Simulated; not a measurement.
# CsYbCl3 (Pm-3m): phonon inputs changed

Which inputs matter for the phonons of CsYbCl3 (Pm-3m), and which break the run?

Program: an electronic-structure code. Level of theory: DFT PBEsol+U, scalar-relativistic, plane waves, PAW. Results are calculated unless marked as measured.

### Step 1. The structure

Symmetry: Pm-3m, No. 221, cubic system. The conventional cell has a = 5.375 Å, b = 5.375 Å, c = 5.375 Å, α = 90.00°, β = 90.00°, γ = 90.00°. Cs has 12 Cl at 3.80 Å nearest. Nearest to Yb lie 6 Cl at 2.69 Å. Cl has 2 Yb at 2.69 Å and 4 Cs at 3.80 Å nearest. Farther neighbours and most contacts between anions are not listed.

### Step 2. Zone-centre response

The cell comes from relaxations at this level that are not shown. The zone centre comes first: it holds the modes that light can see, as far as symmetry allows. The response to a homogeneous field gives the Born charges and the dielectric tensor.

input.yaml

```yaml
crystal:
  lattice:
    - [5.3753260302, 0.0, 0.0]
    - [0.0, 5.3753260302, 0.0]
    - [0.0, 0.0, 5.3753260302]
  atoms:
    - { symbol: Cs, position: [0.0, 0.0, 0.0] }
    - { symbol: Yb, position: [0.5, 0.5, 0.5] }
    - { symbol: Cl, position: [0.5, 0.5, 0.0] }
    - { symbol: Cl, position: [0.5, 0.0, 0.5] }
    - { symbol: Cl, position: [0.0, 0.5, 0.5] }
kpoints:
  mp_grid: { grid: [4, 4, 4] }
hamiltonian:
  xc: pbesol
  hubbard: { sites: [{ species: Yb, l: f, u_eff: 6.0 }] }
scf:
  occupations: { method: fixed }
  convergence: { dr2_threshold: 1.0e-10 }
output:
  eigenvalues: true
phonons:
  method: dfpt
  dielectric: true
  rigid_motions: translations
```

Launch:

```
> dft run input.yaml --threads 8 --pin off --max-ram 14336MiB --backend cpu --events-out ev --progress --plain --runs-dir out
```

Numbers of over 12 decimals in the logs are rounded to 6 here.

Log:

```text
Cs: projections on atomic orbitals take those of the free atom [Kr 4d10] 5s2 5p6 6s1, of charge +0.00 (hamiltonian.pseudopotentials.projection_atoms); the dataset's partial waves leave at most 8.5e-6 of an orbital's norm unspanned inside its sphere
Yb: projections on atomic orbitals take those of the free atom [Kr 4d10] 4f14 5s2 5p6 5d0 6s2, of charge +0.00 (hamiltonian.pseudopotentials.projection_atoms); the dataset's partial waves leave at most 1.5e-4 of an orbital's norm unspanned inside its sphere
Cl: projections on atomic orbitals take those of the free atom [Ne] 3s2 3p5, of charge +0.00 (hamiltonian.pseudopotentials.projection_atoms); the dataset's partial waves leave at most 2.1e-7 of an orbital's norm unspanned inside its sphere
Engine: dft, x86_64-unknown-linux-gnu
Pseudopotentials: kind: paw
Pseudopotential: Cs, paw, valence charge 9, recommended cutoff 420 eV (normal), Cs.paw
Pseudopotential: Yb, paw, valence charge 24, recommended cutoff 420 eV (normal), Yb.paw
Pseudopotential: Cl, paw, valence charge 7, recommended cutoff 420 eV (normal), Cl.paw
Functional definition: PBEsol
  exchange = pbesol_x
  correlation = pbesol_c
Crystal: 5 atoms, lattice volume = 155.315 Å³
Basis set: ecut = 420 eV, 2969 PW (Γ), exchange–correlation on 72×72×72 points (8 copies of the dense FFT grid, shifted against one another)
Bands: 33, of which v1, the nominal top of the filled ones, is band 27 counted from 1 (26 counted from 0)
Symmetry: 48 space group operations
k-points: 30 of 64 (irreducible under 2 space group operations, time reversal used)
Non-local potential: Cs, projectors of the file, l = 0: 3, l = 1: 2, l = 2: 2, l = 3: 2
Non-local potential: Yb, projectors of the file, l = 0: 3, l = 1: 2, l = 2: 2, l = 3: 3
Non-local potential: Cl, projectors of the file, l = 0: 2, l = 1: 2, l = 2: 2
PAW form: soft (Blöchl's): semilocal exchange-correlation on the pseudo side does not see the compensation charge
PAW frozen core: Cs, regenerated for the run's functional, and the local potential with it (the file was generated under x = pbe(κ = 0.804, μ = 0.219515), c = pbe(β = 0.066725))
PAW frozen core: Yb, regenerated for the run's functional, and the local potential with it (the file was generated under x = pbe(κ = 0.804, μ = 0.219515), c = pbe(β = 0.066725))
PAW frozen core: Cl, regenerated for the run's functional, and the local potential with it (the file was generated under x = pbe(κ = 0.804, μ = 0.219515), c = pbe(β = 0.066725))
PAW one-centre angular grid: Cs, 194 points (default); XC on 64 Gauss nodes
PAW one-centre angular grid: Yb, 590 points (default); XC on 64 Gauss nodes
PAW one-centre angular grid: Cl, 110 points (default); XC on 64 Gauss nodes
Initial density: superposition of atomic densities (chi_scale 0.1, normalization cell, long waves kept (reshape's long-wave potential 0.00 eV rms))
Initial wavefunctions: pseudopotential atomic-orbital guess
Functional: x = pbesol(κ = 0.804, μ = 0.123457), c = pbesol(β = 0.046)
SCF iter   1: F=—  HF=-22457.016374 eV  |F-HF|=—  |Δ(HF+E_count)|=         —  Δρ=4.07e-2  dr2=3.50e0  ethr=3.10e-3  ⟨swp⟩=5.7  Hψ=3428  notcnv=0  defer=93
preconditioner: auto → Resta (q_TF=auto, 2.288 Å⁻¹)  ε∞=4.2  [insulator: Δε(μ)=3.965 eV  Ē_g=11.796 eV  n_scr=26 (ndim 8)  ℏωp=21.1 eV  f_vac=0.015  ε∞_Penn≈4.2]
SCF iter   2: F=—  HF=-22456.276902 eV  |F-HF|=—  |Δ(HF+E_count)|=   7.39e-1  Δρ=1.68e-2  dr2=7.92e-1  ethr=3.10e-3  ⟨swp⟩=3.4  Hψ=2458  notcnv=0  defer=77
SCF iter   3: F=—  HF=-22455.909601 eV  |F-HF|=—  |Δ(HF+E_count)|=   3.67e-1  Δρ=1.64e-2  dr2=6.38e-1  ethr=1.47e-3  ⟨swp⟩=3.7  Hψ=2446  notcnv=0  defer=95
SCF iter   4: F=—  HF=-22455.689336 eV  |F-HF|=—  |Δ(HF+E_count)|=   2.20e-1  Δρ=6.92e-3  dr2=1.59e-1  ethr=1.18e-3  ⟨swp⟩=2.8  Hψ=1594  notcnv=0  defer=106
SCF iter   5: F=—  HF=-22455.637989 eV  |F-HF|=—  |Δ(HF+E_count)|=   5.13e-2  Δρ=1.51e-3  dr2=8.90e-3  ethr=2.94e-4  ⟨swp⟩=3.6  Hψ=2125  notcnv=0  defer=115
SCF iter   6: F=—  HF=-22455.637274 eV  |F-HF|=—  |Δ(HF+E_count)|=   7.15e-4  Δρ=8.00e-4  dr2=1.07e-3  ethr=1.65e-5  ⟨swp⟩=3.6  Hψ=2011  notcnv=0  defer=106
SCF iter   7: F=—  HF=-22455.637074 eV  |F-HF|=—  |Δ(HF+E_count)|=   2.00e-4  Δρ=1.49e-4  dr2=4.12e-5  ethr=1.98e-6  ⟨swp⟩=2.4  Hψ=1813  notcnv=0  defer=117
SCF iter   8: F=—  HF=-22455.637085 eV  |F-HF|=—  |Δ(HF+E_count)|=   1.08e-5  Δρ=2.57e-5  dr2=8.90e-7  ethr=7.64e-8  ⟨swp⟩=2.0  Hψ=1697  notcnv=0  defer=107
SCF iter   9: F=—  HF=-22455.637090 eV  |F-HF|=—  |Δ(HF+E_count)|=   5.33e-6  Δρ=5.54e-6  dr2=5.41e-8  ethr=1.65e-9  ⟨swp⟩=2.0  Hψ=1751  notcnv=0  defer=86
SCF iter  10: F=—  HF=-22455.637090 eV  |F-HF|=—  |Δ(HF+E_count)|=   7.37e-8  Δρ=1.82e-6  dr2=4.88e-9  ethr=1.00e-10  ⟨swp⟩=2.0  Hψ=1702  notcnv=0  defer=86
SCF iter  11: F=—  HF=-22455.637090 eV  |F-HF|=—  |Δ(HF+E_count)|=   3.23e-9  Δρ=5.86e-7  dr2=5.74e-10  ethr=9.04e-12  ⟨swp⟩=2.0  Hψ=1670  notcnv=0  defer=86
SCF iter  12: F=-22455.637090 eV  HF=-22455.637090 eV  |F-HF|=0.00e0  |Δ(HF+E_count)|=  1.02e-10  Δρ=7.47e-8  dr2=1.36e-11  ethr=1.00e-12  ⟨swp⟩=16.7  Hψ=8216  notcnv=0
SCF 1 converged in 12 iterations: F = -22455.637090 eV  dr2 = 1.36e-11
  greatest PAW one-centre occupation: 0.996 electrons in one spin orbital (limit 2), on the Yb atom at site 1 (counted from 0), in its partial waves of l = 0
NSCF: frozen V_eff on 10 k-points
NSCF: frozen V_eff on 10 k-points
DFPT response loops at q = (0, 0, 0) (fractional): preconditioner auto → Resta (q_TF=auto, 2.288 Å⁻¹)  ε∞=4.4 (no band partly filled); β = 1.00, the filter's whole step (`scf.mixing.beta` (0.50) is not read by the response loops at its default; to damp them type it under 1.00, their step now; it binds the ground state too); Anderson in place of MSR1; while a model of the screening serves, it and β = 1 on shorter waves in the place of filter and β
DFPT response loops at Γ: preconditioner auto → Resta (q_TF=auto, 2.288 Å⁻¹)  ε∞=4.4 (no band partly filled); β = 1.00, the filter's whole step (`scf.mixing.beta` (0.50) is not read by the response loops at its default; to damp them type it under 1.00, their step now; it binds the ground state too); Broyden in place of MSR1
── the response to a field inside a basis, on 4×4×4 k-points: an SCF that follows is theirs, and a resumed run solves both again ──
Bands: 28, of which v1, the nominal top of the filled ones, is band 27 counted from 1 (26 counted from 0)
k-points: 4 of 64
Initial density: handed on by an earlier stage of this run
Initial wavefunctions: pseudopotential atomic-orbital guess (no wavefunctions were taken with the density)
Eigensolver: Dense (4 Hₖ)
SCF iter   1: F=—  HF=-22455.611654 eV  |F-HF|=—  |Δ(HF+E_count)|=         —  Δρ=2.17e-4  dr2=1.41e-5  ethr=1.00e-1
preconditioner: auto → Resta (q_TF=auto, 2.288 Å⁻¹)  ε∞=4.5  [insulator: Δε(μ)=3.701 eV  Ē_g=11.493 eV  n_scr=26 (ndim 8)  ℏωp=21.5 eV  f_vac=0.047  ε∞_Penn≈4.5]
SCF iter   2: F=—  HF=-22455.611665 eV  |F-HF|=—  |Δ(HF+E_count)|=   1.12e-5  Δρ=1.15e-4  dr2=5.04e-6  ethr=2.61e-8
SCF iter   3: F=—  HF=-22455.611671 eV  |F-HF|=—  |Δ(HF+E_count)|=   5.51e-6  Δρ=5.52e-5  dr2=2.12e-6  ethr=9.33e-9
SCF iter   4: F=—  HF=-22455.611670 eV  |F-HF|=—  |Δ(HF+E_count)|=   9.81e-7  Δρ=5.68e-6  dr2=5.19e-8  ethr=3.93e-9
SCF iter   5: F=—  HF=-22455.611670 eV  |F-HF|=—  |Δ(HF+E_count)|=   2.30e-9  Δρ=1.57e-6  dr2=3.10e-9  ethr=9.60e-11
SCF iter   6: F=—  HF=-22455.611670 eV  |F-HF|=—  |Δ(HF+E_count)|=   2.21e-9  Δρ=2.52e-7  dr2=1.05e-10  ethr=5.74e-12
SCF iter   7: F=-22455.611670 eV  HF=-22455.611670 eV  |F-HF|=7.28e-12  |Δ(HF+E_count)|=  7.28e-11  Δρ=7.88e-8  dr2=1.37e-11  ethr=1.00e-12
SCF 1 converged in 7 iterations: F = -22455.611670 eV  dr2 = 1.37e-11
DFPT response loops at Γ: preconditioner auto → none (the input reference at scf.mixing.eps_inf says where Resta's filter doesn't serve); β = 0.50; Broyden in place of MSR1
SCF converged after 12 iterations
Free energy (F): -22455.637090 eV
Harris-Foulkes:  -22455.637090 eV  (|F-HF|=0.00e0)
Internal energy: -22455.637090 eV  (E = F + TS)
E sigma→0 (E₀):  -22455.637090 eV
Fermi energy:    5.240840 eV
--- Per-component energies (eV) ---
  E_band       = -182.336716
  E_kinetic    = 979.758408
  E_local      = -9086.878000  (includes V_loc(G=0)·N_el)
  E_nonlocal   = 688.353473
  E_hartree    = 3942.918062
  E_xc         = -652.769720
  E_vxc        = -693.197345  (∫ρ·V_xc dr)
  E_hubbard    = 0.075247  (on-site DFT+U / exact-exchange correction)
  E_vhub       = -41.774091  (the Hubbard potential's part of the band-sum identity)
  E_paw        = -14155.266407  (= ΣΔE_a)
  E_vpaw       = 85.564073  (= ΣTr[D̂ρ^β])
  E_aug_tail   = 0.000280  (compensation charges beyond the density's cutoff)
  E_ewald      = -4173.337084
  E_core_change = 1.508650  (= ΣΔE_core)
  E_smearing   = -0.000000  (= −TS)
  E_closure    = 0.000000  (closes the sum)
  Σ components = -22455.637090   (vs F -22455.637090, Δ=0.00e0)
--- Band table (eV; the first three rows and the last of 30) ---
  k-point 0: bands = [... 23 lower, 5.0878, 5.2408, 5.2408, 5.2408, 8.3157, 8.7887, 8.7887, 8.7887, ... 2 higher]
  k-point 1: bands = [... 23 lower, 5.0873, 5.1293, 5.2103, 5.2103, 8.9499, 9.0454, 9.4843, 9.4843, ... 2 higher]
  k-point 2: bands = [... 23 lower, 5.0705, 5.0871, 5.1958, 5.1958, 9.1604, 10.1010, 10.1076, 10.5608, ... 2 higher]
  k-point 29: bands = [... 23 lower, 4.9807, 4.9885, 4.9885, 4.9885, 9.9487, 9.9487, 9.9487, 10.5384, ... 2 higher]
Occupation matrices written to <dir>
--- Phonons (Γ-DFPT): 4 representative perturbations + reference (Σ response iterations 28) ---
  k mesh reduced under 2 symmetry operations, with k and −k counted as one. Each operation leaves every solved perturbation unchanged. A smaller set is not considered because the run has a Hubbard term
  ASR residual: 1.222e-4 → 0.000e0 eV/Å²; symmetrization residual: 3.240e-8 eV/Å²
  ASR residual per site (eV/Å²): 1.20e-5 1.22e-4 3.87e-5 3.87e-5 3.87e-5
  Γ frequencies (cm⁻¹): 0.00 0.00 0.00 35.71 35.71 35.71 57.86 57.86 57.86 74.73 74.73 74.73 235.18 235.18 235.18
  ε∞ (high-frequency dielectric tensor):
        3.014014    -0.000000     0.000000
       -0.000000     3.014014     0.000000
        0.000000     0.000000     3.014014
  ε⁰ (static dielectric tensor: ions relaxed, cell fixed):
       13.575673    -0.000000    -0.000000
       -0.000000    13.575673     0.000000
       -0.000000     0.000000    13.575673
  ε⁰ − ε∞ (ionic part):
       10.561659    -0.000000    -0.000000
       -0.000000    10.561659     0.000000
       -0.000000     0.000000    10.561659
  softest optical mode at Γ: 35.71 cm⁻¹; the repairs (sum rule, projections) moved no ω² at Γ by more than (0.55 cm⁻¹)²
  Born effective charges Z* (e; rows j = field, columns β = displacement):
    site 0:
         1.34326    0.00000   -0.00000
        -0.00000    1.34326    0.00000
         0.00000    0.00000    1.34326
    site 1:
         2.45539    0.00000   -0.00000
         0.00000    2.45539    0.00000
         0.00000    0.00000    2.45539
    site 2:
        -0.91658    0.00000    0.00000
        -0.00000   -0.91658    0.00000
         0.00000    0.00000   -1.96548
    site 3:
        -0.91658    0.00000    0.00000
         0.00000   -1.96548    0.00000
        -0.00000    0.00000   -0.91658
    site 4:
        -1.96548   -0.00000   -0.00000
         0.00000   -0.91658    0.00000
         0.00000    0.00000   -0.91658
  Z* charge neutrality: 1.918e-2 e pre-enforcement
  solved inside a basis spanned on kpoints, on 4×4×4 k-points, its susceptibility summed on 8×8×8: ε∞ is read to err by 9.3e-3, Z* by 3.1e-2 e (field_mesh: kpoints solves on kpoints); Z* is corrected for what the basis lacks
  optical modes at Γ without the LO–TO term, one row a degenerate level:
      ω (cm⁻¹)  modes    IR ((D/Å)²/amu)
         35.71      3             1.7448
         57.86      3             0.0000
         74.73      3             4.4369
        235.18      3             7.9921
  optical modes at Γ + LO–TO along q̂ = [1.0000, 0.0000, 0.0000]:
      ω (cm⁻¹)  modes    IR ((D/Å)²/amu)
         35.71      2             1.1632
         45.95      1             0.0504
         57.86      3             0.0000
         74.73      2             2.9579
        109.96      1             1.1651
        235.18      2             5.3281
        263.62      1             3.5090
  optical modes at Γ + LO–TO along q̂ = [0.0000, 1.0000, 0.0000]:
      ω (cm⁻¹)  modes    IR ((D/Å)²/amu)
         35.71      2             1.1632
         45.95      1             0.0504
         57.86      3             0.0000
         74.73      2             2.9579
        109.96      1             1.1651
        235.18      2             5.3281
        263.62      1             3.5090
  optical modes at Γ + LO–TO along q̂ = [0.0000, 0.0000, 1.0000]:
      ω (cm⁻¹)  modes    IR ((D/Å)²/amu)
         35.71      2             1.1632
         45.95      1             0.0504
         57.86      3             0.0000
         74.73      2             2.9579
        109.96      1             1.1651
        235.18      2             5.3281
        263.62      1             3.5090
```

The job ended after 15 s (8 threads of Intel Xeon Platinum 8559C (Emerald Rapids), shared host; peak memory 1.9 GiB; 92 s of CPU time).

In the SCF lines HF is the Harris–Foulkes energy and dr2 the Hartree energy of the density residual, in eV; the loop may stop once dr2 is under the threshold and the program's other checks hold. Hψ counts applications of the Hamiltonian.

A gap read on the k-mesh alone can miss the band edges.

This step gave:

```
gap on the k-mesh                                       : 3.075 eV
volume per atom                                         : 31.06 Å³
sum-rule residual before enforcement                    : 1.22e-4 eV/Å²
miss of the charge sum rule                             : 0.01918 e
estimated error of the dielectric tensor                : 0.009282
estimated error of the Born charges                     : 0.03077 e
point group                                             : m-3m
highest optical mode at the zone centre (no LO-TO term) : 235.2 cm⁻¹
lowest optical zone-centre mode                         : 35.71 cm⁻¹
mean high-frequency dielectric constant                 : 3.014
largest Born charge (third of the trace)                : 2.455 e
mean static dielectric constant                         : 13.58
top of the zone-centre spectrum with the field          : 263.6 cm⁻¹
```

Without the LO-TO term. Patterns of degenerate modes are one choice out of their space. The modes at Γ (shares of kinetic energy by element, %):

| mode | frequency (cm⁻¹) | symmetry | Cs % | Yb % | Cl % |
| --- | --- | --- | --- | --- | --- |
| 1 | 0.0 | acoustic | 32 | 42 | 26 |
| 2 | 0.0 | acoustic | 32 | 42 | 26 |
| 3 | 0.0 | acoustic | 32 | 42 | 26 |
| 4 | 35.7 | T1u | 67 | 17 | 16 |
| 5 | 35.7 | T1u | 67 | 17 | 16 |
| 6 | 35.7 | T1u | 67 | 17 | 16 |
| 7 | 57.9 | T2u | 0 | 0 | 100 |
| 8 | 57.9 | T2u | 0 | 0 | 100 |
| 9 | 57.9 | T2u | 0 | 0 | 100 |
| 10 | 74.7 | T1u | 0 | 31 | 69 |
| 11 | 74.7 | T1u | 0 | 31 | 69 |
| 12 | 74.7 | T1u | 0 | 31 | 69 |
| 13 | 235.2 | T1u | 0 | 11 | 89 |
| 14 | 235.2 | T1u | 0 | 11 | 89 |
| 15 | 235.2 | T1u | 0 | 11 | 89 |

Displacements in mode 5 (35.7 cm⁻¹), the largest set to 1:
```
Cs1  1.00 -0.25  0.28
Yb2 -0.43  0.11 -0.12
Cl3 -0.59  0.15 -0.12
Cl4 -0.59  0.11 -0.16
Cl5 -0.44  0.15 -0.16
```

Displacements in mode 14 (235.2 cm⁻¹), the largest set to 1:
```
Cs1  0.00  0.00  0.00
Yb2 -0.16  0.00  0.00
Cl3 -0.11  0.00  0.00
Cl4 -0.11  0.00  0.00
Cl5  1.00  0.00  0.00
```

Before it was imposed, the acoustic sum rule was missed by 1.2e-4 eV/Å² and the charge sum rule by 0.019 e. Small misses are needed for a sound result but don't prove that mesh and cutoff are converged. The lowest optical mode is real, 35.7 cm⁻¹.

(Continued in part 2 of 2.)

[Logs are printed without paths, hosts, clocks, repeated set-up lines and the standing remarks that a program may print on its own settings, such as how far it seeks lower states.]

[Hosts, paths, dates, database ids (printed as entryN), source tags and the programs' standing remarks are cut or masked in the printed files.]
